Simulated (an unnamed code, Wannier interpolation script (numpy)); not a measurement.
**MnRh: cost and accuracy of the Hall conductivities**

Aim: repeat the whole chain for MnRh with tighter settings, and see what each step buys.

Main program and level: unnamed code; PBEsol, plane waves, spinors with spin–orbit coupling; Wannier interpolation.

Report form: the programs' logs are mostly left out.

## Step 1: The structure

The structure is tetragonal, space group P4/mmm (No. 123). The conventional cell has a = 2.779 Å, b = 2.779 Å, c = 3.560 Å, α = 90.00°, β = 90.00°, γ = 90.00°. Nearest to Mn lie 8 Rh at 2.65 Å and 4 Mn at 2.78 Å. Nearest to Rh lie 8 Mn at 2.65 Å and 4 Rh at 2.78 Å. Farther neighbours are not listed.

The cell is taken from the Crystallography Open Database. 

## Step 2: SCF on spinors, the unnamed code

Anomalous and spin Hall currents need spin–orbit coupling here, so the states are spinors from the start. The run fixes the density and the energy scale for the windows of the Wannier step. With the coupling on, the direction of the moments lowers the symmetry and decides which components may be finite. A path through the zone is solved too, as a test for the model.

Starting order: parallel moments, majority spin along (0.00, 0.00, 1.00).

File input.yaml:

```yaml
crystal:
  lattice:
    - [2.7789296501, 0.0, 0.0]
    - [0.0, 2.7789296501, 0.0]
    - [0.0, 0.0, 3.56]
  atoms:
    - { symbol: Mn, position: [0.0, 0.0, 0.0], spin: 3.5, spin_axis: [0.0, 0.0, 1.0] }
    - { symbol: Rh, position: [0.5, 0.5, 0.5] }
kpoints:
  mp_grid: { grid: [6, 6, 5] }
  band_path:
    path:
      - [0.0, 0.0, 0.0]
      - [0.0, 0.5, 0.0]
      - [0.5, 0.5, 0.0]
      - [0.0, 0.0, 0.0]
      - [0.0, 0.0, 0.5]
      - [0.0, 0.5, 0.5]
    npoints: 15
scf:
  occupations: { method: fermi_dirac, width: 0.05 }
  n_extra_bands: 22
  max_iter: 120
hamiltonian:
  xc: pbesol
  pseudopotentials: { kind: nc_fr }
magnetization:
  noncollinear: true
  spin_orbit: true
basis:
  ecutwfc: 910.0
output:
  write_bands: true
  eigenvalues: true
checkpoint:
  write: ck
```

Launch:

```bash
$ dft run input.yaml --threads 2 --pin off --max-ram 5120MiB --backend cpu --events-out ev --progress --plain --runs-dir out
```

It took 46 s on 2 threads of Arm Neoverse V1, shared host; peak memory 0.54 GiB; 90 s of CPU time.

Numbers from this step:

| Item | Value |
| --- | --- |
| Fermi energy | 18.93 eV |
| magnetization | 3.331 μB |

The run ends ferromagnetic, in the typed pattern.

The cutoff lies under the one recommended for these potentials, to save time; total energies need not be converged at it.

## Step 3: Wannier functions

The dense sums are done on a tight-binding model made from this coarse mesh. The frozen window covers the Fermi energy, where the model has to be best; the outer window reaches high to give the trial orbitals states to project on.

Trial orbitals: Mn 4s, Mn 4p, Mn 3d, Rh 5s, Rh 5p and Rh 4d (36 spinor functions). The windows are counted from the Fermi energy of the run before: outer to 43.4 eV above it, frozen to 2.0 eV.

input.yaml, the sections that differ from step 2:

```yaml
kpoints:
  mp_grid: { grid: [6, 6, 5] }
checkpoint:
  read: ck
  post_process_only: true
output:
  wannier:
    kmesh: [4, 4, 3]
    projections:
      - { species: Mn, l: s, shell: 4 }
      - { species: Mn, l: p, shell: 4 }
      - { species: Mn, l: d, shell: 3 }
      - { species: Rh, l: s, shell: 5 }
      - { species: Rh, l: p, shell: 5 }
      - { species: Rh, l: d, shell: 4 }
    seedname: w
    disentanglement:
      window: [10.75, 62.29]
      frozen_window: [10.75, 20.93]
      conv_tol: 1.0e-07
      mix: 1.0
    minimise: true
    conv_tol: 1.0e-05
    max_iter: 1500
    write_tb: true
    ahc: { kmesh: [16, 16, 12], sigma_tolerance_s_per_cm: 50.0 }
# crystal, scf, hamiltonian, magnetization, basis: as in step 2
```

Run time: 2.9 min. Hardware: 2 threads; peak memory 0.67 GiB.

Read from the output:

```yaml
gauge_invariant_spread: 24.08 Å²
total_spread: 30.22 Å²
line_searches_of_the_spread: 37
subspace_iterations: 81
mean_miss_of_frozen_states_between_mesh_points: 0.006581 eV
```

The run warns that some states missed the solver's threshold; the test on the path below shows whether that reached the model.

## Step 4: Interpolation on dense meshes

Now the model is summed over the zone. Several meshes show the convergence; the finer ones use the symmetry of the state to skip equivalent points.

A script picks the subspace from the projections, lowers the spread by a short descent, and takes spin and orbital operators from the orthonormalised projections. Pairs of states closer than 0.02 eV are damped in the spin and orbital sums (the key broadening serves the optics alone). Meshes are rounded to multiples of the Wannier mesh, and the results are averaged over the point group, which imposes its zeros and equalities. The tops of the windows are set anew from the energies on the Wannier mesh. The key l_leaves_out drops the listed p shells from the orbital operator. Vectors are given as (σ_yz, σ_zx, σ_xy). The axis is that of the majority spin, which the programs print as a positive magnetization (up less down electrons); the magnetic moment of electrons points against their spin, so papers that count along it give the other sign.

File berry.in:

```
seed = w
model = projections
fermi_energy = 18.93228
temperature = 300
threads = 2
electrons = 16
moments = 0.000 -0.000 3.007  0.000 0.000 0.094
meshes = 16 16 12  40 40 30  56 56 42
reduce_mesh = true
outer_window = 10.75 62.28
frozen_window = 10.75 20.93
subspace_iterations = 15
spread_steps = 150
start = atomic
l_leaves_out = 2 5  # p shells of the metals
broadening = 0.1
plane = -0.5 -0.0 -0.5  1 0 0  0 0 1
plane_points = 61
node_window = 0.2
node_mesh = 14
tight_binding_limit = true
bands_file = bands.tsv
path = 0 0 0  0 0.5 0  0.5 0.5 0  0 0 0  0 0 0.5  0 0.5 0.5
check_window = 1.5
```

Launch:

```bash
$ python berry.py berry.in
```

It took 67 s on 2 threads; peak memory 0.29 GiB.

Counting electrons on the dense mesh moves the Fermi energy by +48 meV from the typed one; the mesh and smearing of the self-consistent run and the miss of the model all enter. All sums of the script use the moved value.

The model follows the run's bands within 1.5 eV of the Fermi energy to 32 meV r.m.s. and 252 meV at worst, inside the 50 and 400 meV that were set as limits.

On the meshes from coarse to fine the Hall conductivity along the spin axis at 300 K reads -1107, -863 and -990 S/cm. The last step changes it by about 13 %, so the sum is not converged.

On the meshes from coarse to fine the spin Hall component z:xy at 300 K reads 346, 392 and 315 (hbar/e) S/cm. The last step changes it by about 24 %, so the sum is not converged.

T = 300 K, mesh [56, 56, 42]. Anomalous Hall conductivity, xy against shift of the Fermi energy, zero at the neutral filling:

shift of the Fermi energy (eV), anomalous Hall conductivity, xy (S/cm) and a bar from the least value:
```
    -1.50       1001 ##############################
    -1.35        689 ##########################
    -1.20        222 ####################
    -1.05        -67 ################
    -0.95       -272 #############
    -0.80        -80 ################
    -0.65       -592 #########
    -0.50      -1274 
    -0.35      -1164 #
    -0.20      -1062 ###
    -0.05      -1153 ##
     0.00       -990 ####
     0.05       -865 #####
     0.20      -1178 #
     0.35      -1008 ####
     0.50       -745 #######
     0.65       -844 ######
     0.80       -495 ##########
     0.95       -361 ############
     1.05       -157 ###############
     1.20       -188 ##############
     1.35        -92 ################
     1.50       -371 ############
```

T = 300 K, mesh [56, 56, 42]. Table of spin Hall conductivity, z:xy by shift of the Fermi energy, zero at the neutral filling:

```csv
shift of the Fermi energy (eV),"spin Hall conductivity, z:xy ((hbar/e) S/cm)"
-1.50,172
-1.40,75.9
-1.35,20.7
-1.25,62
-1.20,64.8
-1.10,66.9
-1.00,-27.1
-0.95,-140
-0.85,-297
-0.75,-176
-0.70,-21.1
-0.60,249
-0.55,443
-0.45,606
-0.35,584
-0.30,537
-0.20,458
-0.10,305
-0.05,301
0.00,315
0.05,351
0.10,439
0.20,506
0.30,433
0.35,406
0.45,388
0.55,316
0.60,279
0.70,280
0.75,264
0.85,192
0.95,189
1.00,168
1.10,112
1.20,127
1.25,159
1.35,230
1.40,245
1.50,76
```

## Step 5: Self-consistent run, the unnamed code

The chain is run anew with the cutoff, the self-consistent mesh, the Wannier mesh and the top of the frozen window raised together, so their effects aren't told apart.

Starting order: parallel moments, majority spin along (0.00, 0.00, 1.00).

input.yaml, the sections that differ from step 3:

```yaml
kpoints:
  mp_grid: { grid: [8, 8, 6] }
  band_path:
    path:
      - [0.0, 0.0, 0.0]
      - [0.0, 0.5, 0.0]
      - [0.5, 0.5, 0.0]
      - [0.0, 0.0, 0.0]
      - [0.0, 0.0, 0.5]
      - [0.0, 0.5, 0.5]
    npoints: 15
basis:
  ecutwfc: 1040.0
output:
  write_bands: true
  eigenvalues: true
checkpoint:
  write: ck
# crystal, scf, hamiltonian, magnetization: as in step 3
```

Launch:

```bash
$ dft run input.yaml --threads 2 --pin off --max-ram 5120MiB --backend cpu --events-out ev --progress --plain --runs-dir out
```

Elapsed: 75 s, on 2 threads; peak memory 0.68 GiB.

Read from the output:

```yaml
fermi_energy: 18.97 eV
magnetization: 3.513 μB
```

The run ends ferromagnetic, in the typed pattern.

Against the run before, the free energy moves by -306 meV an atom.

## Step 6: The Wannier set

The Wannier step is made anew for this run.

Trial orbitals: Mn 4s, Mn 4p, Mn 3d, Rh 5s, Rh 5p and Rh 4d (36 spinor functions). The windows are counted from the Fermi energy of the run before: outer to 43.4 eV above it, frozen to 3.0 eV.

input.yaml, the sections that differ from step 5:

```yaml
kpoints:
  mp_grid: { grid: [8, 8, 6] }
checkpoint:
  read: ck
  post_process_only: true
output:
  wannier:
    kmesh: [5, 5, 4]
    projections:
      - { species: Mn, l: s, shell: 4 }
      - { species: Mn, l: p, shell: 4 }
      - { species: Mn, l: d, shell: 3 }
      - { species: Rh, l: s, shell: 5 }
      - { species: Rh, l: p, shell: 5 }
      - { species: Rh, l: d, shell: 4 }
    seedname: w
    disentanglement:
      window: [10.74, 62.33]
      frozen_window: [10.74, 21.97]
      conv_tol: 1.0e-07
      mix: 0.5
    minimise: true
    conv_tol: 1.0e-05
    max_iter: 1500
    write_tb: true
    ahc: { kmesh: [15, 15, 12], sigma_tolerance_s_per_cm: 10.0 }
# crystal, scf, hamiltonian, magnetization, basis: as in step 5
```

It took 9.5 min on 2 threads; peak memory 1.3 GiB; 19 min of CPU time.

Numbers from this step:

| Item | Value |
| --- | --- |
| gauge-invariant spread | 25.07 Å² |
| total spread | 31.41 Å² |
| line searches of the spread | 51 |
| subspace iterations | 185 |
| mean miss of frozen states between mesh points | 0.004364 eV |

The run warns that some states missed the solver's threshold; the test on the path below shows whether that reached the model.

## Step 7: Sums over the zone

The script again builds its own model from the overlaps and sums it.

File berry.in:

```
seed = w
model = projections
fermi_energy = 18.97336
temperature = 300
threads = 2
electrons = 16
moments = 0.000 0.000 3.101  -0.000 0.000 0.170
meshes = 20 20 16  35 35 28  55 55 44
reduce_mesh = true
outer_window = 10.74 62.28
frozen_window = 10.74 21.97
subspace_iterations = 15
spread_steps = 150
start = atomic
l_leaves_out = 2 5  # p shells of the metals
broadening = 0.1
plane = -0.5 -0.5 -0.0  1 0 0  0 1 0
plane_points = 61
node_window = 0.2
node_mesh = 14
tight_binding_limit = true
bands_file = bands.tsv
path = 0 0 0  0 0.5 0  0.5 0.5 0  0 0 0  0 0 0.5  0 0.5 0.5
check_window = 1.5
```

Launch:

```bash
$ python berry.py berry.in
```

The job ended after 69 s (2 threads; peak memory 0.43 GiB; 1.8 min of CPU time).

The model follows the run's bands within 1.5 eV of the Fermi energy to 14 meV r.m.s. and 101 meV at worst, inside the 50 and 400 meV that were set as limits.

On the meshes from coarse to fine the Hall conductivity along the spin axis at 300 K reads -1013, -337 and -1055 S/cm. The last step changes it by about 68 %, so the sum is not converged.

On the meshes from coarse to fine the spin Hall component z:xy at 300 K reads 378, 374 and 425 (hbar/e) S/cm. The last step changes it by about 12 %, so the sum is not converged.

## Step 8: SCF on spinors, the unnamed code

Starting order: parallel moments, majority spin along (0.00, 0.00, 1.00).

input.yaml, the sections that differ from step 6:

```yaml
kpoints:
  mp_grid: { grid: [10, 10, 8] }
  band_path:
    path:
      - [0.0, 0.0, 0.0]
      - [0.0, 0.5, 0.0]
      - [0.5, 0.5, 0.0]
      - [0.0, 0.0, 0.0]
      - [0.0, 0.0, 0.5]
      - [0.0, 0.5, 0.5]
    npoints: 15
basis:
  ecutwfc: 1310.0
output:
  write_bands: true
  eigenvalues: true
checkpoint:
  write: ck
# crystal, scf, hamiltonian, magnetization: as in step 6
```

Launch:

```bash
$ dft run input.yaml --threads 2 --pin off --max-ram 5120MiB --backend cpu --events-out ev --progress --plain --runs-dir out
```

Elapsed: 2.7 min, on 2 threads; peak memory 1.2 GiB; 5.5 min of CPU time.

Read from the output:

```
Fermi energy  : 18.97 eV
magnetization : 3.376 μB
```

The run ends ferromagnetic, in the typed pattern.

Against the run before, the free energy moves by -55 meV an atom.

## Step 9: The Wannier set

Trial orbitals: Mn 4s, Mn 4p, Mn 3d, Rh 5s, Rh 5p and Rh 4d (36 spinor functions). The windows are counted from the Fermi energy of the run before: outer to 43.4 eV above it, frozen to 4.0 eV.

input.yaml, the sections that differ from step 8:

```yaml
kpoints:
  mp_grid: { grid: [10, 10, 8] }
checkpoint:
  read: ck
  post_process_only: true
output:
  wannier:
    kmesh: [6, 6, 5]
    projections:
      - { species: Mn, l: s, shell: 4 }
      - { species: Mn, l: p, shell: 4 }
      - { species: Mn, l: d, shell: 3 }
      - { species: Rh, l: s, shell: 5 }
      - { species: Rh, l: p, shell: 5 }
      - { species: Rh, l: d, shell: 4 }
    seedname: w
    disentanglement:
      window: [10.76, 62.33]
      frozen_window: [10.76, 22.97]
      conv_tol: 1.0e-07
      mix: 0.5
    minimise: true
    conv_tol: 1.0e-05
    max_iter: 1500
    write_tb: true
    ahc: { kmesh: [18, 18, 15], sigma_tolerance_s_per_cm: 25.0 }
# crystal, scf, hamiltonian, magnetization, basis: as in step 8
```

The job ended after 9.6 min (2 threads; peak memory 2.8 GiB; 19 min of CPU time).

Numbers from this step:

| Quantity | Value |
| --- | --- |
| gauge-invariant spread | 25.89 Å² |
| total spread | 32.53 Å² |
| line searches of the spread | 39 |
| subspace iterations | 253 |
| mean miss of frozen states between mesh points | 0.003624 eV |

The run warns that some states missed the solver's threshold; the test on the path below shows whether that reached the model.

## Step 10: Interpolation on dense meshes

File berry.in:

```
seed = w
model = projections
fermi_energy = 18.97257
temperature = 300
threads = 2
electrons = 16
moments = 0.000 -0.000 3.048  0.000 0.000 0.106
meshes = 18 18 15  36 36 30  54 54 45
reduce_mesh = true
outer_window = 10.76 62.27
frozen_window = 10.76 22.97
subspace_iterations = 15
spread_steps = 150
start = atomic
l_leaves_out = 2 5  # p shells of the metals
broadening = 0.1
plane = -0.5 -0.0 -0.5  1 0 0  0 0 1
plane_points = 61
node_window = 0.2
node_mesh = 14
tight_binding_limit = true
bands_file = bands.tsv
path = 0 0 0  0 0.5 0  0.5 0.5 0  0 0 0  0 0 0.5  0 0.5 0.5
check_window = 1.5
```

Launch:

```bash
$ python berry.py berry.in
```

Elapsed: 91 s, on 2 threads; peak memory 0.69 GiB.

The model follows the run's bands within 1.5 eV of the Fermi energy to 4.2 meV r.m.s. and 26 meV at worst, inside the 50 and 400 meV that were set as limits.

On the meshes from coarse to fine the Hall conductivity along the spin axis at 300 K reads -1341, -1309 and -1243 S/cm. The last step changes it by about 5 %.

On the meshes from coarse to fine the spin Hall component z:xy at 300 K reads 428, 406 and 394 (hbar/e) S/cm. The last step changes it by about 3 %.

## Step 11: The runs together

```csv
run,Hall conductivity along the spin axis (S/cm),spin Hall conductivity ((hbar/e) S/cm),"miss along the path near the Fermi energy, r.m.s. (eV)",core-minutes
"910 eV, SCF 6×6×5, Wannier 4×4×3",-990,315,0.0317,9.5
"1040 eV, SCF 8×8×6, Wannier 5×5×4",-1055,425,0.0138,24
"1310 eV, SCF 10×10×8, Wannier 6×6×5",-1243,394,0.00415,28
```

The runs together. The anomalous Hall conductivity by shift of the Fermi energy, zero at the neutral filling:

```csv
shift of the Fermi energy (eV),"910 eV, SCF 6×6×5, Wannier 4×4×3 (S/cm)","1040 eV, SCF 8×8×6, Wannier 5×5×4 (S/cm)","1310 eV, SCF 10×10×8, Wannier 6×6×5 (S/cm)"
-1.50,1001,1048,1001
-1.35,689,1134,1053
-1.20,222,530,400
-1.05,-66.6,106,87
-0.95,-272,-310,-293
-0.80,-80.3,-438,-184
-0.65,-592,-670,-671
-0.50,-1274,-1334,-1402
-0.35,-1164,-1260,-1248
-0.20,-1062,-1285,-1270
-0.05,-1153,-1098,-1443
0.00,-990,-1055,-1243
0.05,-865,-1228,-1243
0.20,-1178,-1414,-1516
0.35,-1008,-1022,-1115
0.50,-745,-596,-747
0.65,-844,-598,-754
0.80,-495,-568,-549
0.95,-361,-417,-580
1.05,-157,-388,-1160
1.20,-188,-158,-135
1.35,-91.9,-95.5,-315
1.50,-371,-67.7,-213
```

## Step 12: What came out

| Item | Value |
| --- | --- |
| Hall conductivity along the spin axis, 910 eV, SCF 6×6×5, Wannier 4×4×3 | -990 S/cm, in doubt |
| Hall conductivity along the spin axis, 1040 eV, SCF 8×8×6, Wannier 5×5×4 | -1055 S/cm, in doubt |
| Hall conductivity along the spin axis, 1310 eV, SCF 10×10×8, Wannier 6×6×5 | -1243 S/cm |

In words: From the first to the last of the runs compared the Hall conductivity along the spin axis goes from -990 to -1243 S/cm, at 2.9 times the cost; the last two runs differ by about 188, less than the last mesh step of their own sums (718), so at the Fermi energy no effect of these settings is shown. In doubt for 910 eV, SCF 6×6×5, Wannier 4×4×3: the Hall value (not converged in the mesh) and the spin Hall value (not converged in the mesh; on the coarsest mesh the averaging over the point group removed a part that isn't small against it). In doubt for 1040 eV, SCF 8×8×6, Wannier 5×5×4: the Hall value (not converged in the mesh) and the spin Hall value (not converged in the mesh). The spin Hall value goes 315? → 425? → 394 (? marks a value in doubt). The net moment goes 3.33 → 3.51 → 3.38 μB, and the miss along the path 32 → 14 → 4.2 meV. Only the intrinsic part is computed; wherever there are carriers, scattering adds side-jump and skew parts of either sign. The typed magnetic state was kept; it was not shown to be the lowest, and a real sample may order otherwise.

[Logs and program files are shortened in this print: banners, set-up blocks, solver, clock and traceback lines can be left out without a mark of their own.]

[Logs are printed without paths, hosts, clocks, repeated set-up lines and the standing remarks that a program may print on its own settings, such as how far it seeks lower states.]

[Hosts, paths, dates, database ids (printed as entryN), source tags and the programs' standing remarks are cut or masked in the printed files.]

[Where a cell is said to come from a database of computed structures, the database is the Materials Project.]

[Lattice constants of own cells that a recipe calls measured were typed without a cited source.]
